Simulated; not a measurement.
**Starting-point dependence of the GW gap of LiBH4 (P6_3mc)**

One-shot GW is not self-consistent; how far does the start matter for LiBH4 (P6_3mc)?

Program: an electronic-structure code. Level of theory: G0W0 on several functionals, plane waves, PAW. Results are calculated unless marked as measured.

In doubt: masses and optical values from hybrid runs of this build are listed as unsure (step 4), which bears on the screening that GW takes from such a start.

## 1. The structure

It takes space group P6_3mc (No. 186, hexagonal). The conventional cell has a = 4.203 Å, b = 4.203 Å, c = 7.420 Å, α = 90.00°, β = 90.00°, γ = 120.00°. Nearest to Li lie 7 H at 1.91 to 2.11 Å and 3 B at 2.50 Å. Nearest to B lie 4 H at 1.22 Å and 3 Li at 2.50 Å. Nearest to H lie 1 B at 1.22 Å and 1 Li at 1.91 Å. Nearest to H lie 1 B at 1.22 Å. Farther neighbours are not listed.

As a file:

```cif
data_structure
_symmetry_space_group_name_H-M 'P6_3mc'
_symmetry_Int_Tables_number 186
_cell_length_a 4.2028
_cell_length_b 4.2028
_cell_length_c 7.4201
_cell_angle_alpha 90.000
_cell_angle_beta 90.000
_cell_angle_gamma 120.000
_cell_volume 113.51
loop_
_atom_site_label
_atom_site_type_symbol
_atom_site_symmetry_multiplicity
_atom_site_Wyckoff_symbol
_atom_site_fract_x
_atom_site_fract_y
_atom_site_fract_z
_atom_site_occupancy
Li1 Li 2 b 0.33333 0.66667 0.11395 1
B1 B 2 b 0.33333 0.66667 0.53560 1
H1 H 2 b 0.33333 0.66667 0.37128 1
H2 H 6 c 0.17516 0.35032 0.59138 1
```

The cell and positions are those that the Materials Project relaxed with its own functionals (PBE, PBE+U or r2SCAN), kept fixed. The default PAW set here is soft_2. Its files were made with PBE.

## 2. G0W0 on LDA

Now the one-shot GW correction: screening in the RPA, then the self-energy of the levels asked for.

This step: G0W0 on LDA, plane waves, PAW.

input.yaml

```yaml
crystal:
  lattice:
    - [4.2027826574, 0.0, 0.0]
    - [-2.1013913287, 3.6397165479, 0.0]
    - [0.0, 0.0, 7.42011763]
  atoms:
    - { symbol: Li, position: [0.33333333, 0.66666667, 0.11395377] }
    - { symbol: Li, position: [0.66666667, 0.33333333, 0.61395377] }
    - { symbol: B, position: [0.33333333, 0.66666667, 0.53559728] }
    - { symbol: B, position: [0.66666667, 0.33333333, 0.03559728] }
    - { symbol: H, position: [0.33333333, 0.66666667, 0.3712784] }
    - { symbol: H, position: [0.66666667, 0.33333333, 0.8712784] }
    - { symbol: H, position: [0.17516141, 0.35032282, 0.59138218] }
    - { symbol: H, position: [0.64967718, 0.82483859, 0.59138218] }
    - { symbol: H, position: [0.17516141, 0.82483859, 0.59138218] }
    - { symbol: H, position: [0.82483859, 0.64967718, 0.09138218] }
    - { symbol: H, position: [0.35032282, 0.17516141, 0.09138218] }
    - { symbol: H, position: [0.82483859, 0.17516141, 0.09138218] }
kpoints:
  mp_grid: { grid: [6, 6, 2] }
hamiltonian:
  xc: lda
scf:
  occupations: { method: fixed }
gw:
  n_empty_bands: 473
  ecut_chi: 150.0
  qp_bands: [v4, c4]
  qp_kpoints: band_edges
  screening: { model: contour_deformation }
```

Started as:

```
> dft run input.yaml --threads 3 --pin off --max-ram 64512MiB --backend cuda --events-out ev --progress --plain --runs-dir out --devices 1 --max-vram 24GiB  # rebuilt from the run's record
```

Numbers of over 12 decimals in the logs are rounded to 6 here.

The log of the run:

```text
GPUs: using 1 of 1 available (devices: 1).
Engine: dft, x86_64-unknown-linux-gnu
Pseudopotentials: kind: paw
Pseudopotential: Li, paw, valence charge 3, recommended cutoff 420 eV (normal), Li.paw
Pseudopotential: B, paw, valence charge 3, recommended cutoff 420 eV (normal), B.paw
Pseudopotential: H, paw, valence charge 1, recommended cutoff 420 eV (normal), H.paw
Functional definition: SPW92
  exchange = slater_x
  correlation = pw_c
device memory: the entry about to start is reckoned to put 0.8 GiB on a device that reports 69.6 GiB free (of which the cap on the GPU budget leaves the run 24.0 GiB)
GPU FFT provider: cuFFT
GPU libraries: cuBLAS 13.8.2, cuFFT 12.4.0, cuSOLVER 12.3.4
Crystal: 12 atoms, lattice volume = 113.505 Å³
Basis set: ecut = 420 eV, 2191 PW (Γ)
Bands: 22, of which v1, the nominal top of the filled ones, is band 10 counted from 1 (9 counted from 0)
Symmetry: 12 space group operations
Space group: P63mc (ITA 186), of the structure as read, at distance tolerance 4.8e-5 Å
k-points: 14 of 72
Non-local potential: Li, projectors of the file, l = 0: 3, l = 1: 2, l = 2: 1
Non-local potential: B, projectors of the file, l = 0: 2, l = 1: 2, l = 2: 1
Non-local potential: H, projectors of the file, l = 0: 2, l = 1: 1
PAW form: soft (Blöchl's): semilocal exchange-correlation on the pseudo side does not see the compensation charge
PAW frozen core: B, regenerated for the run's functional, and the local potential with it (the file was generated under x = pbe(κ = 0.804, μ = 0.219515), c = pbe(β = 0.066725))
PAW one-centre angular grid: Li, 110 points (default); XC on 64 Gauss nodes
PAW one-centre angular grid: B, 110 points (default); XC on 64 Gauss nodes
PAW one-centre angular grid: H, 110 points (default); XC on 64 Gauss nodes
Initial density: superposition of atomic densities (neutral atoms: chi_scale 0, normalization atom), corrected by the library's trained network
Initial wavefunctions: pseudopotential atomic-orbital guess
GPU buffer pool allocated for 45000 grid points (all kernels)
GPU transforms: local potential and band sums: pruned to the plane-wave sphere, on 30×30×50
Functional: x = slater, c = lda
SCF iter   1: F=—  HF=-831.126048 eV  |F-HF|=—  |Δ(HF+E_count)|=         —  Δρ=1.13e-2  dr2=1.00e-1  ethr=1.77e-3  ⟨swp⟩=5.3  Hψ=1346  notcnv=0  defer=127
preconditioner: auto → Resta (q_TF=auto, 2.043 Å⁻¹)  ε∞=2.4  [insulator: Δε(μ)=6.307 eV  Ē_g=11.964 eV  n_scr=22 (ndim 8)  ℏωp=13.9 eV  f_vac=0.091  ε∞_Penn≈2.4]
SCF iter   2: F=—  HF=-831.091283 eV  |F-HF|=—  |Δ(HF+E_count)|=   3.48e-2  Δρ=5.04e-3  dr2=2.30e-2  ethr=5.02e-4  ⟨swp⟩=1.0  Hψ=420  notcnv=0  defer=78
SCF iter   3: F=—  HF=-831.082947 eV  |F-HF|=—  |Δ(HF+E_count)|=   8.34e-3  Δρ=5.57e-4  dr2=3.18e-4  ethr=1.15e-4  ⟨swp⟩=3.0  Hψ=421  notcnv=0  defer=139
SCF iter   4: F=—  HF=-831.083048 eV  |F-HF|=—  |Δ(HF+E_count)|=   1.00e-4  Δρ=1.73e-4  dr2=4.84e-5  ethr=1.59e-6  ⟨swp⟩=2.0  Hψ=366  notcnv=0  defer=139
SCF iter   5: F=—  HF=-831.083074 eV  |F-HF|=—  |Δ(HF+E_count)|=   2.61e-5  Δρ=3.89e-5  dr2=2.35e-6  ethr=2.42e-7  ⟨swp⟩=2.1  Hψ=364  notcnv=0  defer=56
SCF iter   6: F=-831.083074 eV  HF=-831.083074 eV  |F-HF|=1.42e-8  |Δ(HF+E_count)|=   3.71e-7  Δρ=5.44e-6  dr2=5.63e-8  ethr=5.00e-10  ⟨swp⟩=7.1  Hψ=1723  notcnv=0
SCF 1 converged in 6 iterations: F = -831.083074 eV  dr2 = 5.63e-8
  greatest PAW one-centre occupation: 1.000 electrons in one spin orbital (limit 2), on the Li atom at site 0 (counted from 0), in its partial waves of l = 0
device memory: the entry about to start is reckoned to put 0.9 GiB (of the 0.9 GiB reckoned in all, the device holds 0.1 GiB already) on a device that reports 70.1 GiB free (of which the cap on the GPU budget leaves the run 23.9 GiB)
NSCF: frozen V_eff on 14 k-points, pencils in batches of 32, up to order 88
the band table was solved once the SCF had ended and its energy, with any forces and stress, was formed, with the checks that follow a solve (1463 applications of the Hamiltonian). They found nothing against the state; the energy, forces and stress were not computed again (output.eigenvalues in the input reference)
device memory: the entry about to start is reckoned to put 6.5 GiB on a device that reports 70.1 GiB free (of which the cap on the GPU budget leaves the run 24.0 GiB)
NSCF: frozen V_eff on 14 k-points
G₀W₀ screening: q 1/14
[... further progress lines ...]
SCF converged after 6 iterations
Free energy (F): -831.083074 eV
Harris-Foulkes:  -831.083074 eV  (|F-HF|=1.42e-8)
Internal energy: -831.083074 eV  (E = F + TS)
E sigma→0 (E₀):  -831.083074 eV
Fermi energy:    -3.016120 eV
--- Per-component energies (eV) ---
  E_band       = -264.656807
  E_kinetic    = 250.548429
  E_local      = -618.643229  (includes V_loc(G=0)·N_el)
  E_nonlocal   = -29.807157
  E_hartree    = 181.296559
  E_xc         = -154.878473
  E_vxc        = -194.740424  (∫ρ·V_xc dr)
  E_paw        = -186.442431  (= ΣΔE_a)
  E_vpaw       = -34.597675  (= ΣTr[D̂ρ^β])
  E_aug_tail   = -0.010055  (compensation charges beyond the density's cutoff)
  E_ewald      = -273.238385
  E_core_change = 0.091669  (= ΣΔE_core)
  E_smearing   = -0.000000  (= −TS)
  E_closure    = -0.000000  (closes the sum)
  Σ components = -831.083074   (vs F -831.083074, Δ=0.00e0)
--- Band table (eV; the first three rows and the last of 14) ---
  k-point 0: bands = [... 6 lower, -3.0424, -3.0424, -3.0161, -3.0161, 3.5192, 4.2053, 4.9066, 5.0103, ... 8 higher]
  k-point 1: bands = [... 6 lower, -3.0286, -3.0286, -3.0286, -3.0286, 4.0559, 4.0559, 5.0585, 5.0585, ... 8 higher]
  k-point 2: bands = [... 6 lower, -3.4697, -3.2372, -3.1992, -3.0969, 3.8222, 4.2014, 4.8689, 5.0614, ... 8 higher]
  k-point 13: bands = [... 6 lower, -4.1660, -4.1660, -3.3355, -3.3355, 4.3096, 4.3096, 5.1057, 5.1057, ... 8 higher]
--- G₀W₀: contour deformation, 6 samples at zero and on the imaginary axis and 1 off it, 72 q-points, 473 empty bands' worth ---
  eigenvalues of the whole cell's RPA ε∞ on this k-mesh (on a slab, of 1 + 4πα/V) = 2.2511, 2.3926, 2.3926; static W/v taken at q = 0 is 0.430961
  bands read: the sum over 483 bands ends inside a degenerate multiplet in 8 slots, whose members it reads at an even weight; the widest, k=1: bands 481 to 484 (counted from 1) at 3/4 each
  gw.qp_kpoints: band_edges: 14 of 14 stored k-points solved, in 1 pass; an edge of the gap read off the rows below is read off those points alone
    ik  band        ε_KS         Σx   Σc(E_QP)       V_xc       Z   E_QP_lin       E_QP  E_QP is
     0     7     -3.0424   -16.8983     2.0652   -12.8338  0.7973    -5.0875    -5.0417  root
     0     8     -3.0424   -16.8983     2.0652   -12.8338  0.7973    -5.0875    -5.0417  root
     0     9     -3.0161   -16.9426     2.0741   -12.8615  0.7973    -5.0693    -5.0231  root
     0    10     -3.0161   -16.9426     2.0741   -12.8615  0.7973    -5.0693    -5.0231  root
     0    11      3.5192    -4.4051    -3.4183    -8.9891  0.8389     4.6970     4.6849  root
     0    12      4.2053    -3.8031    -3.2852    -8.1535  0.8439     5.2807     5.2705  root
     0    13      4.9066    -3.7206    -3.5575    -8.6300  0.8397     6.2758     6.2585  root
     0    14      5.0103    -3.7072    -3.5210    -8.6209  0.8408     6.4212     6.4029  root
     1     7     -3.0286   -16.9231     2.0701   -12.8496  0.7973    -5.0780    -5.0320  root
     1     8     -3.0286   -16.9231     2.0701   -12.8496  0.7973    -5.0780    -5.0320  root
     1     9     -3.0286   -16.9231     2.0701   -12.8496  0.7973    -5.0780    -5.0320  root
     1    10     -3.0286   -16.9231     2.0701   -12.8496  0.7973    -5.0780    -5.0320  root
     1    11      4.0559    -3.8887    -3.3186    -8.2838  0.8418     5.1429     5.1324  root
     1    12      4.0559    -3.8887    -3.3186    -8.2838  0.8418     5.1429     5.1324  root
     1    13      5.0585    -3.5866    -3.5353    -8.5272  0.8414     6.4824     6.4637  root
     1    14      5.0585    -3.5866    -3.5353    -8.5272  0.8414     6.4824     6.4637  root
     2     7     -3.4697   -16.6878     2.1748   -12.4915  0.7948    -5.5411    -5.4912  root
     2     8     -3.2372   -16.7185     2.1033   -12.6115  0.7967    -5.2882    -5.2409  root
     2     9     -3.1992   -16.8528     2.1567   -12.6302  0.7949    -5.3177    -5.2651  root
     2    10     -3.0969   -16.8918     2.0863   -12.8029  0.7968    -5.1459    -5.0995  root
     2    11      3.8222    -4.2626    -3.4428    -8.8976  0.8384     5.0274     5.0144  root
     2    12      4.2014    -3.5885    -3.2494    -7.9297  0.8443     5.3041     5.2932  root
     2    13      4.8689    -3.9832    -3.5882    -8.9483  0.8377     6.2637     6.2458  root
     2    14      5.0614    -3.8775    -3.5694    -8.7805  0.8382     6.4121     6.3951  root
[...]
13     7     -4.1660   -16.2546     2.3617   -11.8016  0.7907    -6.3188    -6.2573  root
    13     8     -4.1660   -16.2546     2.3617   -11.8016  0.7907    -6.3188    -6.2573  root
    13     9     -3.3355   -16.7370     2.1535   -12.5455  0.7948    -5.4247    -5.3734  root
    13    10     -3.3355   -16.7370     2.1535   -12.5455  0.7948    -5.4247    -5.3734  root
    13    11      4.3096    -2.8332    -3.2928    -7.2802  0.8471     5.4764     5.4639  root
    13    12      4.3096    -2.8332    -3.2928    -7.2802  0.8471     5.4764     5.4639  root
    13    13      5.1057    -3.1717    -3.4535    -7.8100  0.8405     6.3045     6.2906  root
    13    14      5.1057    -3.1717    -3.4535    -7.8100  0.8405     6.3045     6.2906  root
```

Run time: 14 s. Hardware: 1 × NVIDIA H100 80GB HBM3 (shared by 3 runs) with 3 threads of AMD EPYC 7R13 (Zen 3), shared host; peak memory 1.8 GiB.

In the SCF lines HF is the Harris–Foulkes energy and dr2 the Hartree energy of the density residual, in eV; the loop may stop once dr2 is under the threshold and the program's other checks hold. Hψ counts applications of the Hamiltonian.

Numbers from this step:

```
bands summed                                 : 483
RPA ε∞ on this mesh (eigenvalues)            : 2.251, 2.393, 2.393
plane waves in the screening matrix          : 489
q-points in the mesh                         : 72
G0W0 gap on the mesh                         : 9.481 eV
k of the valence top                         : 0, 0, 0
k of the conduction bottom                   : 0, -0.5, 0
starting gap on the mesh                     : 6.400 eV
Z at the valence top                         : 0.7973
Z at the conduction bottom                   : 0.8493
least direct G0W0 gap on the computed points : 9.708 eV
```

The gap on the mesh goes from 6.40 eV to 9.48 eV, a correction of +3.08 eV. Between the two edge states, bare exchange in place of the xc potential would open the gap by 8.30 eV, and correlation takes back 5.22 eV.

## 3. G0W0 on PBE

One-shot GW remembers its start. Another functional's orbitals and levels show by how much.

This step: G0W0 on PBE, plane waves, PAW.

input.yaml, as its differences from that of step 2:

```diff
@@ -21,3 +21,3 @@
 hamiltonian:
-  xc: lda
+  xc: pbe
 scf:
```

The log of the run:

```text
GPUs: using 1 of 1 available (devices: 1).
[...]
GPU FFT provider: cuFFT
GPU libraries: cuBLAS 13.8.2, cuFFT 12.4.0, cuSOLVER 12.3.4
Crystal: 12 atoms, lattice volume = 113.505 Å³
Basis set: ecut = 420 eV, 2191 PW (Γ)
Bands: 22, of which v1, the nominal top of the filled ones, is band 10 counted from 1 (9 counted from 0)
[... 1 set-up line as in the run before ...]
[...]
k-points: 14 of 72
[...]
GPU buffer pool allocated for 45000 grid points (all kernels)
[...]
SCF iter   1: F=—  HF=-851.887235 eV  |F-HF|=—  |Δ(HF+E_count)|=         —  Δρ=1.71e-3  dr2=3.27e-3  ethr=1.77e-3  ⟨swp⟩=4.8  Hψ=1359  notcnv=0  defer=129
[...]
SCF iter   6: F=-851.888757 eV  HF=-851.888757 eV  |F-HF|=9.12e-9  |Δ(HF+E_count)|=   5.28e-8  Δρ=1.53e-6  dr2=3.39e-9  ethr=2.86e-10  ⟨swp⟩=6.8  Hψ=1738  notcnv=0
SCF 1 converged in 6 iterations: F = -851.888757 eV  dr2 = 3.39e-9
[...]
NSCF: frozen V_eff on 14 k-points, pencils in batches of 32, up to order 88
[...]
NSCF: frozen V_eff on 14 k-points
G₀W₀ screening: q 1/14
[... further progress lines ...]
SCF converged after 6 iterations
Free energy (F): -851.888757 eV
[...]
Internal energy: -851.888757 eV  (E = F + TS)
E sigma→0 (E₀):  -851.888757 eV
Fermi energy:    -2.924752 eV
[...]
--- Band table (eV; the first three rows and the last of 14) ---
  k-point 0: bands = [... 6 lower, -2.9469, -2.9469, -2.9248, -2.9248, 4.0042, 4.7129, 5.3719, 5.4454, ... 8 higher]
  k-point 1: bands = [... 6 lower, -2.9353, -2.9353, -2.9353, -2.9353, 4.5719, 4.5719, 5.5106, 5.5106, ... 8 higher]
  k-point 2: bands = [... 6 lower, -3.3525, -3.1267, -3.1060, -2.9999, 4.3055, 4.6986, 5.3222, 5.5430, ... 8 higher]
  k-point 13: bands = [... 6 lower, -4.0086, -4.0086, -3.2277, -3.2277, 4.8545, 4.8545, 5.6554, 5.6554, ... 8 higher]
[...]
0     7     -2.9469   -17.1159     2.0379   -12.9830  0.8041    -5.0893    -5.0419  root
     0     8     -2.9469   -17.1159     2.0379   -12.9830  0.8041    -5.0893    -5.0419  root
     0     9     -2.9248   -17.1559     2.0455   -13.0123  0.8040    -5.0702    -5.0228  root
     0    10     -2.9248   -17.1559     2.0455   -13.0123  0.8040    -5.0702    -5.0228  root
     0    11      4.0042    -4.3275    -3.2882    -8.5594  0.8461     4.9551     4.9479  root
     0    12      4.7129    -3.7466    -3.1530    -7.7217  0.8513     5.5403     5.5349  root
     0    13      5.3719    -3.7385    -3.4259    -8.3133  0.8464     6.5320     6.5208  root
     0    14      5.4454    -3.7017    -3.3878    -8.3007  0.8474     6.6691     6.6565  root
[...]
13    11      4.8545    -2.8191    -3.1455    -6.8184  0.8540     5.7144     5.7083  root
    13    12      4.8545    -2.8191    -3.1455    -6.8184  0.8540     5.7144     5.7083  root
    13    13      5.6554    -3.2069    -3.3268    -7.4501  0.8468     6.5793     6.5718  root
    13    14      5.6554    -3.2069    -3.3268    -7.4501  0.8468     6.5793     6.5718  root
```

Wall time 22 s (1 × NVIDIA H100 80GB HBM3 (shared by 3 runs) with 3 threads); peak memory 1.8 GiB.

This step gave:

- bands summed: 483
- RPA ε∞ on this mesh (eigenvalues): 2.135, 2.267, 2.267
- plane waves in the screening matrix: 489
- q-points in the mesh: 72
- G0W0 gap on the mesh: 9.740 eV
- k of the valence top: 0, 0, 0
- k of the conduction bottom: 0, -0.5, 0
- starting gap on the mesh: 6.831 eV
- Z at the valence top: 0.8040
- Z at the conduction bottom: 0.8555
- least direct G0W0 gap on the computed points: 9.971 eV

Against the run with 6×6×2 mesh, 473 empty bands, screening to 150 eV on LDA, the gap moves by +0.26 eV, while the start moved by +0.43 eV.

## 4. G0W0 on HSE06

This step: G0W0 on HSE06, plane waves, PAW.

input.yaml, as its differences from that of step 3:

```diff
@@ -21,3 +21,3 @@
 hamiltonian:
-  xc: pbe
+  xc: hse06
 scf:
```

The log of the run:

```text
GPUs: using 1 of 1 available (devices: 1).
[...]
davidson cushion auto → on  (no smearing: the cushion is to keep the highest requested band from converging to the state above it; pin scf.eigensolver.cushion to override)
[...]
GPU FFT provider: cuFFT
GPU libraries: cuBLAS 13.8.2, cuFFT 12.4.0, cuSOLVER 12.3.4
Crystal: 12 atoms, lattice volume = 113.505 Å³
Basis set: ecut = 420 eV, 2191 PW (Γ)
[...]
0    13      5.8610    -3.5910    -3.1535    -7.6510  0.8680     6.7727     6.7675  root
     0    14      5.9352    -3.5968    -3.1290    -7.7036  0.8686     6.9190     6.9129  root
[...]
13    11      5.2249    -2.6729    -2.8991    -6.2491  0.8749     5.9049     5.9020  root
    13    12      5.2249    -2.6729    -2.8991    -6.2491  0.8749     5.9049     5.9020  root
    13    13      6.0591    -2.9494    -3.0349    -6.6805  0.8696     6.7584     6.7552  root
    13    14      6.0591    -2.9494    -3.0349    -6.6805  0.8696     6.7584     6.7552  root
[key lines of the parts left out:]
Free energy (F): -852.621891 eV
Fermi energy:    -3.843957 eV
```

Run time: 43 s. Hardware: 1 × NVIDIA H100 80GB HBM3 (shared by 3 runs) with 3 threads; peak memory 2.1 GiB; 53 s of CPU time.

Numbers from this step:

```
bands summed                                 : 483
RPA ε∞ on this mesh (eigenvalues)            : 1.974, 2.075, 2.075
plane waves in the screening matrix          : 489
G0W0 gap on the mesh                         : 10.32 eV
k of the valence top                         : 0, 0, 0
k of the conduction bottom                   : 0, -0.5, 0
starting gap on the mesh                     : 8.079 eV
least direct G0W0 gap on the computed points : 10.58 eV
```

Against the run with 6×6×2 mesh, 473 empty bands, screening to 150 eV on PBE, the gap moves by +0.58 eV, while the start moved by +1.25 eV.

## 5. The starts together

All on the 6×6×2 mesh with 473 empty bands and screening to 150 eV. Times are wall times on 1 × NVIDIA H100 80GB HBM3 (shared by 3 runs) with 3 threads of AMD EPYC 7R13 (Zen 3), shared host, good to a factor of about two.

```tsv
start	starting gap (eV)	shift (eV)	G0W0 gap (eV)	RPA ε∞ (harmonic mean)	Z (valence, conduction)	time
LDA	6.40	+3.08	9.48	2.34	0.80, 0.85	14 s
PBE	6.83	+2.91	9.74	2.22	0.80, 0.86	22 s
HSE06	8.08	+2.24	10.32	2.04	0.83, 0.88	43 s
```

The parts of the quasiparticle energy at the two band edges (eV; QP = start + Σx + Σc − Vxc):

```tsv
run	edge	start	Σx	Σc	Vxc	Z	QP
LDA	valence top	-3.02	-16.94	2.07	-12.86	0.80	-5.02
LDA	conduction bottom	3.38	-3.39	-3.14	-7.61	0.85	4.46
PBE	valence top	-2.92	-17.16	2.05	-13.01	0.80	-5.02
PBE	conduction bottom	3.91	-3.41	-3.03	-7.24	0.86	4.72
HSE06	valence top	-3.84	-17.19	1.71	-13.91	0.83	-5.42
HSE06	conduction bottom	4.24	-3.19	-2.80	-6.66	0.88	4.90
```

For a hybrid start, Vxc holds its share of exact exchange.

## 6. Outcome

| Item | Value |
| --- | --- |
| G0W0@LDA | 9.48 eV (start 6.40 eV) |
| G0W0@PBE | 9.74 eV (start 6.83 eV) |
| G0W0@HSE06 | 10.32 eV (start 8.08 eV) |
| known limits | not at the basis limit; coarse k mesh |

The starting gaps span 1.68 eV and the G0W0 gaps 0.84 eV. Between LDA and HSE06, 0.84 eV of the 1.68 eV survives, 50 %. HSE06 screens less than LDA (ε∞ 2.04 against 2.34). Of the 0.84 eV by which its G0W0 gap is higher, the correlation part gives +0.70 eV, and exchange with the one-particle terms, which follow the orbitals, +0.14 eV. The smallest correction, +2.24 eV, is on HSE06, the start nearest to reproducing itself. Bands and cutoff are finite, so the gap is not at the basis limit. The miss can reach some tenths of an eV and take either sign; the mesh is an error of its own. The 6×6×2 mesh is coarse for this cell (its supercell is 15 Å along the shortest edge). The RPA ε∞ on it, from the LDA start, is 2.25 and 2.39; such meshes misread the long-range screening, most where the gap is narrow.

[Paths, hosts, dates, memory and timing lines, banners, echoed tables and standing remarks are left out of the program output.]

[Logs are printed without paths, hosts, clocks, repeated set-up lines and the standing remarks that a program may print on its own settings, such as how far it seeks lower states.]

[Runs of the session that timed out or met a known fault of the program may be left out.]

[Cells called generated may have been cut or substituted from an entry of the Crystallography Open Database or the Materials Project.]

[Hosts, paths, dates, database ids (printed as entryN), source tags and the programs' standing remarks are cut or masked in the printed files.]
